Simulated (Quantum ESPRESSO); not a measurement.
# Cd K-edge XANES of CdAg (Pm-3m), part 2 of 3

Aim: the near-edge shape at the Cd K edge of CdAg (Pm-3m), and what the core hole does to it.

Quantum ESPRESSO 7.5; X-ray absorption near-edge structure, plane-wave PAW PBEsol, one-electron final states by a Lanczos continued fraction.

So far. Step 2 (Ground state of the crystal): On this mesh the highest filled and lowest empty levels lie 0.37 eV apart, but the smearing tails reach them, so the set-up went on as for a metal, with the excited electron kept in a neutral cell. Step 3 (Spectrum without a core hole, Cd atom 1): Main maxima below 30 eV (height): 12.4 eV (1.21) and 28.1 eV (1.23). A K edge sees empty p states on the absorber.

### 5. The atom with a core hole

Level of this step: all-electron atom with a core hole and its PAW potential, PBEsol, scalar-relativistic (Quantum ESPRESSO).

The frozen core must hold the hole, so the absorber gets a data set of its own.

Cd.pbesol-n-kjpaw-1sch.ld1.in reads:

```
&input
   title='Cd', zed=48., rel=1, iswitch=3, dft='PBESOL',
   config='1s1 2s2 2p6 3s2 3p6 3d10 4s2 4p6 5s2 5p1 4d10'
/
&inputp
   file_pseudopw='Cd.pbesol-n-kjpaw-1sch.UPF', author='',
   lpaw=.true.,
   pseudotype=3,
   lloc=-1,
   rcloc=2.4,
   which_augfun='PSQ',
   rmatch_augfun_nc=.true.,
   nlcc=.true.,
   new_core_ps=.true.,
   rcore=1.8,
   tm=.true.,
   zval=13,
   lgipaw_reconstruction=.true., use_paw_as_gipaw=.true.
/
6
5S  1  0  2.00  0.00  1.60  2.30  0.0
5S  1  0  0.00  6.00  1.60  2.30  0.0
5P  2  1  1.00  0.00  1.60  2.30  0.0
5P  2  1  0.00  8.00  1.60  2.30  0.0
4D  3  2  10.00  0.00  0.75  1.80  0.0
4D  3  2  0.00  4.30  0.75  1.80  0.0
```

Run with:

```sh
ld1.x < Cd.pbesol-n-kjpaw-1sch.ld1.in > Cd.pbesol-n-kjpaw-1sch.ld1.out
```

Log:

```text
     [... banner and references ...]
PAW data will be used for GIPAW calculation
     --------------------------- All-electron run ----------------------------

     Cd
     scalar relativistic calculation

     atomic number is 48.00
     dft =PBESOL   lsd =0 sic =0 latt =0  beta=0.20 tr2=1.0E-14
     Exchange-correlation= PBESOL
                           (   1   4  10   8   0   0   0)
     mesh =1239 r(mesh) =  99.86297 a.u. xmin = -7.00 dx = 0.01250
     1 Ry =  13.60569312 eV, c = 137.03599908

     n l     nl                  e(Ry)          e(Ha)          e(eV)
     1 0     1S 1( 1.00)     -1994.5767      -997.2883    -27137.5982
     2 0     2S 1( 2.00)      -301.2817      -150.6409     -4099.1470
     2 1     2P 1( 6.00)      -273.5199      -136.7600     -3721.4284
[...]
3 2     3D 1(10.00)       -31.8906       -15.9453      -433.8936
[...]
4 2     4D 1(10.00)        -1.3809        -0.6904       -18.7879

     final scf error:  5.6E-15 reached in  33 iterations

     Etot =   -9213.536138 Ry,   -4606.768069 Ha, -125356.545265 eV

     Ekin =    9524.638419 Ry,    4762.319209 Ha,  129589.307433 eV
     Encl =  -22740.894982 Ry,  -11370.447491 Ha, -309405.638466 eV
     Eh   =    4275.766962 Ry,    2137.883481 Ha,   58174.773149 eV
     Exc  =    -273.046536 Ry,    -136.523268 Ha,   -3714.987382 eV

     normalization and overlap integrals

     s(1S/1S) =  1.000000  <r> =   0.0302  <r2> =    0.0012  r(max) =   0.0196
     s(1S/2S) = -0.012333
     s(1S/3S) = -0.005141
     s(1S/4S) = -0.002265
[...]
s(2S/2S) =  1.000000  <r> =   0.1297  <r2> =    0.0198  r(max) =   0.1098
[...]
s(2P/2P) =  1.000000  <r> =   0.1125  <r2> =    0.0154  r(max) =   0.0877
[...]
Encl =  -22740.894982 Ry,  -11370.447491 Ha, -309405.638466 eV
     Eh   =    4275.766962 Ry,    2137.883481 Ha,   58174.773149 eV
     Exc  =    -273.046536 Ry,    -136.523268 Ha,   -3714.987382 eV

     normalization and overlap integrals

[...]
s(3S/5S) = -0.000260
[...]
s(3P/5P) = -0.000158
     s(3D/3D) =  1.000000  <r> =   0.3242  <r2> =    0.1249  r(max) =   0.2570
     s(3D/4D) = -0.000477
     s(4S/4S) =  1.000000  <r> =   0.8538  <r2> =    0.8257  r(max) =   0.7721
     s(4S/5S) = -0.000159
     s(4P/4P) =  1.000000  <r> =   0.9229  <r2> =    0.9752  r(max) =   0.8116
     s(4P/5P) = -0.000095
     s(5S/5S) =  1.000000  <r> =   2.6258  <r2> =    7.9232  r(max) =   2.1789
     s(5P/5P) =  1.000000  <r> =   3.6948  <r2> =   16.1879  r(max) =   2.8329
     s(4D/4D) =  1.000000  <r> =   1.1813  <r2> =    1.6787  r(max) =   0.9313

     ------------------------ End of All-electron run ------------------------

     ---------------------- Testing the pseudopotential ----------------------

     Cd
     scalar relativistic calculation

     atomic number is 48.00   valence charge is 13.00
     dft = SLA  PW   PSX  PSC   lsd =0 sic =0 latt =0  beta=0.20 tr2=1.0E-14
     mesh =1239 r(mesh) =  99.86297 xmin = -7.00 dx = 0.01250

     n l     nl             e AE (Ry)        e PS (Ry)    De AE-PS (Ry)
     1 0     5S   1( 2.00)       -0.59745       -0.59745        0.00000
     2 1     5P   1( 1.00)       -0.18697       -0.18697        0.00000
     3 2     4D   1(10.00)       -1.38088       -1.38088        0.00000

     eps = 5.7E-16  iter =  3

     Etot =   -9213.536138 Ry,   -4606.768069 Ha, -125356.545265 eV
     Etotps =  -364.782149 Ry,    -182.391075 Ha,   -4963.113980 eV

     Ekin =     221.491243 Ry,     110.745622 Ha,    3013.541883 eV
     Encl =    -416.518850 Ry,    -208.259425 Ha,   -5667.027654 eV
     Ehrt =     103.291992 Ry,      51.645996 Ha,    1405.359152 eV
     Ecxc =    -273.046535 Ry,    -136.523267 Ha,   -3714.987361 eV
     (Ecc =      -4.929736 Ry,      -2.464868 Ha,     -67.072471 eV)

     ---------------------- End of pseudopotential test ----------------------
```

It took 0.99 s on 1 MPI rank of Intel Xeon 6975P-C (Granite Rapids), shared host; peak memory 0.12 GiB.

Removing the core electron and adding it to the valence shell costs the free atom 26805.1 eV.

### 6. Supercell with XCH, Cd atom 1

The holes are 5.8 Å apart. The excited electron is kept in the cell, where it fills the lowest empty states and screens the hole.

scf.in reads:

```
&control
   calculation='scf', prefix='x', pseudo_dir='../pp', outdir='tmp', tprnfor=.true.
/
&system
   ibrav=0, nat=8, ntyp=3, nbnd=58
   ecutwfc=45, ecutrho=560
   occupations='smearing', smearing='mv', degauss=0.015
/
&electrons
   conv_thr=8.0e-08, electron_maxstep=120
   mixing_beta=0.5
/
ATOMIC_SPECIES
Cd0 1.0 Cd.pbesol-n-kjpaw-1sch.UPF
Cd 1.0 Cd.pbesol-n-kjpaw.UPF
Ag 1.0 Ag.pbesol-n-kjpaw.UPF
CELL_PARAMETERS angstrom
  3.33000000 3.33000000 3.33000000
  -3.33000000 3.33000000 -3.33000000
  -3.33000000 3.33000000 3.33000000
ATOMIC_POSITIONS crystal
Cd0  0.50000000 0.00000000 0.00000000
Cd   0.00000000 0.50000000 0.00000000
Cd   0.50000000 0.50000000 0.50000000
Cd   0.00000000 0.00000000 0.50000000
Ag   0.00000000 0.00000000 0.00000000
Ag   0.50000000 0.50000000 0.00000000
Ag   0.00000000 0.50000000 0.50000000
Ag   0.50000000 0.00000000 0.50000000
K_POINTS automatic
6 6 6 0 0 0
```

Run with:

```sh
OMP_NUM_THREADS=1 mpirun --oversubscribe --bind-to none -np 4 pw.x -nk 4 -in scf.in > scf.out
```

Log:

```text
     [... banner and references ...]
[banner, memory and clock lines left out]
using ibrav=0 with symmetry is DISCOURAGED, use correct ibrav instead

     G-vector sticks info

     bravais-lattice index     =            0
     lattice parameter (alat)  =      10.8994  a.u.
     unit-cell volume          =     996.7570 (a.u.)^3
     number of atoms/cell      =            8
     number of atomic types    =            3
     number of electrons       =        93.00
     number of Kohn-Sham states=           58
     kinetic-energy cutoff     =      45.0000  Ry
     charge density cutoff     =     560.0000  Ry
     scf convergence threshold =      8.0E-08
     mixing beta               =       0.5000
     number of iterations used =            8  plain     mixing
     Exchange-correlation= SLA  PW   PSX  PSC
                           (   1   4  10   8   0   0   0)

     celldm(1)=  10.899429  celldm(2)=   0.000000  celldm(3)=   0.000000
     celldm(4)=   0.000000  celldm(5)=   0.000000  celldm(6)=   0.000000

     crystal axes: (cart. coord. in units of alat)
               a(1) = (   0.577350   0.577350   0.577350 )
               a(2) = (  -0.577350   0.577350  -0.577350 )
               a(3) = (  -0.577350   0.577350   0.577350 )

     reciprocal axes: (cart. coord. in units 2 pi/alat)
               b(1) = (  0.866025  0.866025  0.000000 )
               b(2) = ( -0.000000  0.866025 -0.866025 )
               b(3) = ( -0.866025 -0.000000  0.866025 )

     PseudoPot. #1 for Cd:     Pseudo is Projector augmented-wave + core cor, Zval = 13.0

     PseudoPot. #2 for Cd:     Pseudo is Projector augmented-wave + core cor, Zval = 12.0

[...]
End of self-consistent calculation

          k = 0.0000 0.0000 0.0000 (  5089 PWs)   bands (ev):

    -1.8504  -1.8504  -1.8504  -1.7957  -1.7957   3.6384   3.7629   3.7629
     3.7629   3.7973   3.7973   4.0143   4.0948   4.0948   4.0948   4.3229
     4.3229   4.3229   4.4253   4.4253   4.8286   6.7544   6.9495   6.9495
     7.7842   7.7842   8.0179   8.0179   8.0179   8.4428   8.4428   8.4428
     8.6403   8.6403   8.6403   8.7173   8.7173   8.7173   8.9706   8.9706
     8.9706  10.8976  10.8976  10.8976  11.5388  11.5388  11.5388  13.1731
    14.3808  14.3808  14.6219  14.6219  14.6219  17.7090  17.7090  17.7090
    22.1978  23.6847

     [... bands of 15 further k-points ...]

     the Fermi energy is    13.0502 ev

!    total energy              =   -2895.76009631 Ry
     total all-electron energy =    -85275.327804 Ry
     estimated scf accuracy    <       0.00000001 Ry
     smearing contrib. (-TS)   =       0.00047390 Ry
     internal energy E=F+TS    =   -2895.76057021 Ry

     The total energy is F=E-TS. E is the sum of the following terms:
     one-electron contribution =     -50.43090931 Ry
     hartree contribution      =     142.50644755 Ry
     xc contribution           =    -179.96188910 Ry
     ewald contribution        =    -626.42139912 Ry
     one-center paw contrib.   =   -2181.45282023 Ry

     convergence has been achieved in  11 iterations

     Forces acting on atoms (cartesian axes, Ry/au):

     atom    1 type  1   force =     0.00000000    0.00000000    0.00000000
     atom    2 type  2   force =    -0.00000000    0.00000000    0.00000000
     atom    3 type  2   force =     0.00000000   -0.00000000   -0.00000000
[...]
atom    7 type  3   force =    -0.00000000   -0.00000000   -0.00000000
     atom    8 type  3   force =     0.00000000    0.00000000   -0.00000000

     Total force =     0.000000     Total SCF correction =     0.000000

     XML data file, charge density, pseudopotentials, collected wavefunctions
```

Elapsed: 40 s, on 4 MPI ranks; peak memory 0.36 GiB.

Energy with the hole: -1160229.941 eV, cores included.

### 7. Spectrum with XCH, Cd atom 1

The Lanczos recursion gives the spectrum without computing empty bands; each polarisation needs a run of its own on the full k mesh. xe0 is set between filled and empty states, and states below it are cut, here at the Fermi level, which holds the excited electron. The file of filecore holds the core orbital, taken from the hole-free data set.

xspectra.in reads:

```
&input_xspectra
   calculation='xanes_dipole', edge='K'
   prefix='x', outdir='tmp', xiabs=1, xe0=13.0502
   xonly_plot=.false., x_save_file='xanes.sav'
   xniter=3000, xcheck_conv=20, xerror=0.005
   xcoordcrys=.false., xepsilon(1)=1, xepsilon(2)=0, xepsilon(3)=0
/
&plot
   xnepoint=501, xemin=-10, xemax=70, terminator=.true., cut_occ_states=.true.
   xgamma=0.4
/
&pseudos
   filecore='../Cd.wfc'
/
&cut_occ
   cut_desmooth=0.1, cut_stepl=0.05, cut_stepu=0.05, cut_ierror=1e-5
/
5 5 5 0 0 0
```

Run with:

```sh
OMP_NUM_THREADS=1 mpirun --oversubscribe --bind-to none -np 4 xspectra.x -nk 4 -in xspectra.in > xspectra.out
```

Log:

```text
     [... banner and references ...]
Reading input_file

     calculation: xanes_dipole

     xepsilon  [cartesian coordinates]:   1.000000   0.000000   0.000000

     xonly_plot: FALSE
        => complete calculation: Lanczos + spectrum plot

     filecore (core-wavefunction file): ../Cd.wfc

     main plot parameters:
        cut_occ_states: TRUE
        gamma_mode:  constant
        -> using xgamma [eV]:  0.40
        xemin [eV]: -10.00
        xemax [eV]:  70.00
        xnepoint:  501
        xe0 [eV]:  13.050200 (energy zero read in input file)

     WARNING: variable ef_r is obsolete

                      Reading SCF save directory: x.save

     tmp/x.save/

     Exchange-correlation= PBESOL
                           (   1   4  10   8   0   0   0)

     G-vector sticks info

                           Getting the Fermi energy

     From SCF save directory:
        ehomo [eV]:   13.3401 (highest occupied level)
        elumo [eV]:   13.5637 (lowest occupied level)
        ef    [eV]:   13.3401

     -> ef (in eV) will be written in x_save_file

                           Energy zero of the spectrum

     -> ef will NOT be used as energy zero of the spectrum
       (because xe0 read in input file)

     G-vector sticks info

     bravais-lattice index     =            0
     lattice parameter (alat)  =      10.8994  a.u.
     unit-cell volume          =     996.7570 (a.u.)^3
     number of atoms/cell      =            8
     number of atomic types    =            3
     number of electrons       =        93.00
     number of Kohn-Sham states=           58
     kinetic-energy cutoff     =      45.0000  Ry
     charge density cutoff     =     560.0000  Ry
     Exchange-correlation= PBESOL
                           (   1   4  10   8   0   0   0)

     celldm(1)=  10.899429  celldm(2)=   0.000000  celldm(3)=   0.000000
     celldm(4)=   0.000000  celldm(5)=   0.000000  celldm(6)=   0.000000

     crystal axes: (cart. coord. in units of alat)
               a(1) = (   0.577350   0.577350   0.577350 )
               a(2) = (  -0.577350   0.577350  -0.577350 )
               a(3) = (  -0.577350   0.577350   0.577350 )

     reciprocal axes: (cart. coord. in units 2 pi/alat)
               b(1) = (  0.866025  0.866025  0.000000 )
               b(2) = ( -0.000000  0.866025 -0.866025 )
               b(3) = ( -0.866025 -0.000000  0.866025 )

     PseudoPot. #1 for Cd:     Pseudo is Projector augmented-wave + core cor, Zval = 13.0

     PseudoPot. #2 for Cd:     Pseudo is Projector augmented-wave + core cor, Zval = 12.0

     PseudoPot. #3 for Ag:     Pseudo is Projector augmented-wave + core cor, Zval = 11.0

     atomic species   valence    mass     pseudopotential
     Cd0              13.00     1.00000     Cd( 1.00)
     Cd               12.00     1.00000     Cd( 1.00)
     Ag               11.00     1.00000     Ag( 1.00)

     48 Sym. Ops., with inversion, found

   Cartesian axes

     site n.     atom                  positions (alat units)
         1        Cd0    tau(   1) = (   0.2886751   0.2886751   0.2886751  )
         2        Cd     tau(   2) = (  -0.2886751   0.2886751  -0.2886751  )
         3        Cd     tau(   3) = (  -0.2886751   0.8660254   0.2886751  )
         4        Cd     tau(   4) = (  -0.2886751   0.2886751   0.2886751  )
         5        Ag     tau(   5) = (   0.0000000   0.0000000   0.0000000  )
         6        Ag     tau(   6) = (   0.0000000   0.5773503   0.0000000  )
         7        Ag     tau(   7) = (  -0.5773503   0.5773503   0.0000000  )
         8        Ag     tau(   8) = (   0.0000000   0.5773503   0.5773503  )

     number of k points=   125  Marzari-Vanderbilt smearing, width (Ry)=  0.0150

     Number of k-points >= 100: set verbosity='high' to print them.

     Dense  grid:   223119 G-vectors     FFT dimensions: (  90,  90,  90)

     Smooth grid:    40707 G-vectors     FFT dimensions: (  48,  48,  48)

     The potential is recalculated from file :
     tmp/x.save/charge-density

     Starting wfcs are   72 atomic wfcs
     Checking if some PAW data can be deallocated...

               Reading core wavefunction file for the absorbing atom

     ../Cd.wfc successfully read

                              Attributing the PAW radii
                     for the absorbing atom [units: Bohr radius]

        PAW proj 1: r_paw(l= 0)= 3.45  (1.5*r_cut)
        PAW proj 2: r_paw(l= 0)= 3.45  (1.5*r_cut)
        PAW proj 3: r_paw(l= 1)= 3.45  (1.5*r_cut)
        PAW proj 4: r_paw(l= 1)= 3.45  (1.5*r_cut)
        PAW proj 5: r_paw(l= 2)= 2.70  (1.5*r_cut)
        PAW proj 6: r_paw(l= 2)= 2.70  (1.5*r_cut)

        NB: The calculation will not necessary use all these r_paw values.
            - For a edge in the electric-dipole approximation,
              only the r_paw(l=1) values are used.
            - For a K edge in the electric-quadrupole approximation,
              only the r_paw(l=2) values are used.

            - For a L2 or L3 edge in the electric-quadrupole approximation,

              all projectors (s, p and d) are used.

                          Starting XANES calculation
                     in the electric dipole approximation

     Method of calculation based on the Lanczos recursion algorithm
        - STEP 1: Construction of a kpoint-dependent Lanczos basis,
          in which the Hamiltonian is tridiagonal (each 'iter'
          corresponds to the calculation of one more Lanczos vector)
        - STEP 2: Calculation of the cross-section as a continued fraction
          averaged over the k-points.

     ... Begin STEP 1 ...

        Radial transition matrix element(s) used in the calculation of the
        initial vector of the Lanczos basis (|tilde{phi}_abs> normalized)
        | For PAW proj. (l=1) #1: radial matrix element =   0.001237432
        | For PAW proj. (l=1) #2: radial matrix element =   0.002709900

NB: the    32 k-point are not all listed below because npool=  4
        |-------------------------------------------------------------
        ! k-point #     1:  ( 0.0000,  0.0000,  0.0000),  0.0160,   1
        |-------------------------------------------------------------
 okvan= T
        |   Norm of the initial Lanczos vector: 0.18692203E-02
        |   Estimated error at iter     20:   1.01125731
        |   Estimated error at iter     40:   0.51935054
        |   Estimated error at iter     60:   0.36005012
        |   Estimated error at iter     80:   0.34223966
        |   Estimated error at iter    100:   0.15626816
[...]
!   => CONVERGED at iter    140 with error=  0.00031779
        |-------------------------------------------------------------
        ! k-point #     2:  (-0.1732, -0.0000,  0.1732),  0.0160,   1
        |-------------------------------------------------------------
 okvan= T
        |   Norm of the initial Lanczos vector: 0.18692492E-02
[...]
!   => CONVERGED at iter    360 with error=  0.00436968
        |-------------------------------------------------------------
     [... 29 further k-points ...]
        ! k-point #    32:  ( 0.0000,  0.3464, -0.0000),  0.0160,   1
        |-------------------------------------------------------------
 okvan= T
        |   Norm of the initial Lanczos vector: 0.18692125E-02
[...]
|   Estimated error at iter    260:   0.04371089
        |   Estimated error at iter    280:   0.02885063
        |   Estimated error at iter    300:   0.01261032
        !   => CONVERGED at iter    320 with error=  0.00350959

     Results of STEP 1 successfully written in x_save_file
     x_save_file name:
     ->  xanes.sav
     x_save_file version:  2

     ... End STEP 1 ...

     ... Begin STEP 2 ...

     The spectrum is calculated using the following parameters:
        xe0 [eV]:   13.0502
        the occupied states are elimintate from the spectrum
        xemin [eV]: -10.00
        xemax [eV]:  70.00
        xnepoint:  501
        constant broadening parameter [eV]:    0.400
        Core level energy [eV]: -0.2671E+05
         (from electron binding energy of neutral atoms in X-ray data booklet)

     Cross-section successfully written in xanes.dat

     ... End STEP 2 ...

                                END JOB XSpectra
```

Wall time 56 s (4 MPI ranks); peak memory 0.31 GiB; 3.7 min of CPU time.

The Cd K spectrum, Cd atom 1, excited-electron core hole (neutral cell) (energy from the energy zero of the input (xe0, at the border of filled and empty states); intensity scaled to a mean of 1 over the first 20 eV; folded afterwards to Lorentzian half width 3.64 eV; the points at xe0, where the cut of filled states can leave a spike, are interpolated):

| E (eV) | intensity |
| --- | --- |
| -2.0 | 0.36 |
| -1.5 | 0.40 |
| -1.0 | 0.44 |
| -0.5 | 0.48 |
| 0.0 | 0.53 |
| 0.5 | 0.58 |
| 1.0 | 0.63 |
| 1.5 | 0.69 |
| 2.0 | 0.74 |
| 2.5 | 0.80 |
| 3.0 | 0.85 |
| 3.5 | 0.90 |
| 4.0 | 0.95 |
| 4.5 | 0.99 |
| 5.0 | 1.03 |
| 5.5 | 1.06 |
| 6.0 | 1.08 |
| 6.5 | 1.10 |
| 7.0 | 1.12 |
| 7.5 | 1.13 |
| 8.0 | 1.14 |
| 8.5 | 1.14 |
| 9.0 | 1.15 |
| 9.5 | 1.15 |
| 10.0 | 1.15 |
| 10.5 | 1.15 |
| 11.0 | 1.15 |
| 11.5 | 1.14 |
| 12.0 | 1.13 |
| 12.5 | 1.11 |
| 13.0 | 1.09 |
| 13.5 | 1.07 |
| 14.0 | 1.05 |
| 14.5 | 1.03 |
| 15.0 | 1.01 |
| 15.5 | 1.00 |
| 16.0 | 0.99 |
| 16.5 | 0.98 |
| 17.0 | 0.98 |
| 17.5 | 0.98 |
| 18.0 | 0.99 |
| 18.5 | 0.99 |
| 19.0 | 1.00 |
| 19.5 | 1.00 |
| 20.0 | 1.01 |
| 20.5 | 1.02 |
| 21.0 | 1.02 |
| 21.5 | 1.03 |
| 22.0 | 1.04 |
| 22.5 | 1.04 |
| 23.0 | 1.05 |
| 23.5 | 1.06 |
| 24.0 | 1.07 |
| 24.5 | 1.08 |
| 25.0 | 1.09 |
| 25.5 | 1.10 |
| 26.0 | 1.10 |
| 26.5 | 1.10 |
| 27.0 | 1.10 |
| 27.5 | 1.10 |
| 28.0 | 1.09 |
| 28.5 | 1.09 |
| 29.0 | 1.08 |
| 29.5 | 1.08 |
| 30.0 | 1.07 |
| 30.5 | 1.07 |
| 31.0 | 1.06 |
| 31.5 | 1.06 |
| 32.0 | 1.06 |

Main maxima below 30 eV (height): 9.8 eV (1.15) and 26.5 eV (1.10). 

[end of part 2 of 3]

[Banner, clock and machine lines of the logs are left out without a mark of their own.]

[Logs are printed without paths, hosts, clocks, repeated set-up lines and the standing remarks that a program may print on its own settings, such as how far it seeks lower states.]

[Hosts, paths, dates, database ids (printed as entryN), source tags and the programs' standing remarks are cut or masked in the printed files.]

[Lists of maxima count a maximum above −3 eV only where it reaches 4 % of the highest in the window and stands out from its surroundings by 2 % of it (1.5 % where it reaches 55 %); shoulders and weaker maxima are passed over, and of the rest the first, up to two pre-edge ones and the few strongest are named.]
